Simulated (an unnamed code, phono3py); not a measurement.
Entries from a set of simulations; values are calculated unless marked as measured.

### ZnS (F-43m): solver, mesh and scattering choices in phono3py

Symmetry: F-43m, No. 216, cubic system. Conventional cell: a = 5.297 Å, b = 5.297 Å, c = 5.297 Å, α = 90.00°, β = 90.00°, γ = 90.00°. Zn has 4 S at 2.29 Å nearest. S has 4 Zn at 2.29 Å nearest. Farther neighbours and most contacts between anions are not listed.

```xyz
2
Lattice="0.0000 2.6484 2.6484 2.6484 0.0000 2.6484 2.6484 2.6484 0.0000" Properties=species:S:1:pos:R:3 pbc="T T T"
Zn    1.3242    1.3242    1.3242
S     0.0000    0.0000    0.0000
```

| Property | Result |
| --- | --- |
| method | DFT LDA, scalar-relativistic, plane waves, PAW; PAW set soft_1; phono3py on the unnamed code's force constants (and 1 further level or step) |
| program | unnamed code and phono3py 4.10.0 |
| settings of one run | third order supercell 4×4×4, 8×8×8 supercell, pair cutoff 4.542 Å, dipole term on, q-mesh of the transport sums 21×21×21, isotopes natural, solver RTA, delta function tetrahedron |
| notes | The database entry behind the starting cell differs from later determinations by our own check (about 0.1 % short). The last step of the mesh series (15 to 19) moves κ at 300 K by +4.4 %, while the coarsest mesh gives 38 % of the densest value. A measured thermal conductivity near room temperature is 27 W/m/K (arXiv:1611.05714); the calculated 66.4 W/m/K differs by +146 %. Four-phonon, defect and boundary scattering, which are left out, would lower the calculated value; thermal expansion is left out too. |
| κ at 300 K, RTA, natural isotopes, mesh 21×21×21 | 64.3 W/m/K |
| κ at 300 K, RTA, pure, mesh 21×21×21 | 88.2 W/m/K |

On these constants κ of ZnS at 300 K is 64.3 W/(m K) in the base run, by relaxation time. The full solution gives 66.4 W/(m K) (unnamed code's run on the same constants, with coherences). On the same constants and mesh the unnamed code's figure, which includes its coherence part, and phono3py's, which doesn't, differ by up to 1.8 %; no usable coherence part from phono3py is at hand on this mesh.

Wall times in the study that this comes from, which may hold more runs than are used here (LDA, ZnS, 2 atoms in the unit cell, third-order supercell 4×4×4), on shared hosts:

| program | run | k-mesh | cutoff | q-mesh | supercell | dense mesh | hardware | runs | wall time |
| --- | --- | --- | --- | --- | --- | --- | --- | --- | --- |
| unnamed code | finite-displacement phonons and thermal conductivity | 8×8×8 | 420 eV | 8×8×8 | – | 21×21×21 | 1 × NVIDIA GB200 (shared by up to 2 runs) with 18 threads of Arm Neoverse V2 | 1 | 7.7 min |
| phono3py | three-phonon scattering from given force constants | – | – | – | 8×8×8 | 21×21×21 | 8 threads of AMD EPYC 7R43 (Zen 3) | 3 | 3.7 to 5 min each |
| phono3py | three-phonon scattering from given force constants (altered settings) | – | – | – | 8×8×8 | 5×5×5 | 8 threads of AMD EPYC 7R43 (Zen 3) | 1 | 11 s |
| phono3py | three-phonon scattering from given force constants (altered settings) | – | – | – | 8×8×8 | 7×7×7 | 8 threads of AMD EPYC 7R43 (Zen 3) | 1 | 11 s |
| phono3py | three-phonon scattering from given force constants (altered settings) | – | – | – | 8×8×8 | 11×11×11 | 8 threads of AMD EPYC 7R43 (Zen 3) | 1 | 16 s |
| phono3py | three-phonon scattering from given force constants | – | – | – | 8×8×8 | 15×15×15 | 8 threads of AMD EPYC 7R43 (Zen 3) | 1 | 40 s |
| phono3py | three-phonon scattering from given force constants | – | – | – | 8×8×8 | 19×19×19 | 8 threads of AMD EPYC 7R43 (Zen 3) | 1 | 2.1 min |
| phono3py | three-phonon scattering from given force constants | – | – | – | 8×8×8 | 23×23×23 | 8 threads of AMD EPYC 7R43 (Zen 3) | 1 | 15 s |

Each time is that of one step. Some steps read the files of earlier runs, which need not all be listed here.

[Logs are printed without paths, hosts, clocks, repeated set-up lines and the standing remarks that a program may print on its own settings, such as how far it seeks lower states.]

[Hosts, paths, dates, database ids (printed as entryN), source tags and the programs' standing remarks are cut or masked in the printed files.]

[A step with changed settings may run another functional than the one named; its input shows which.]
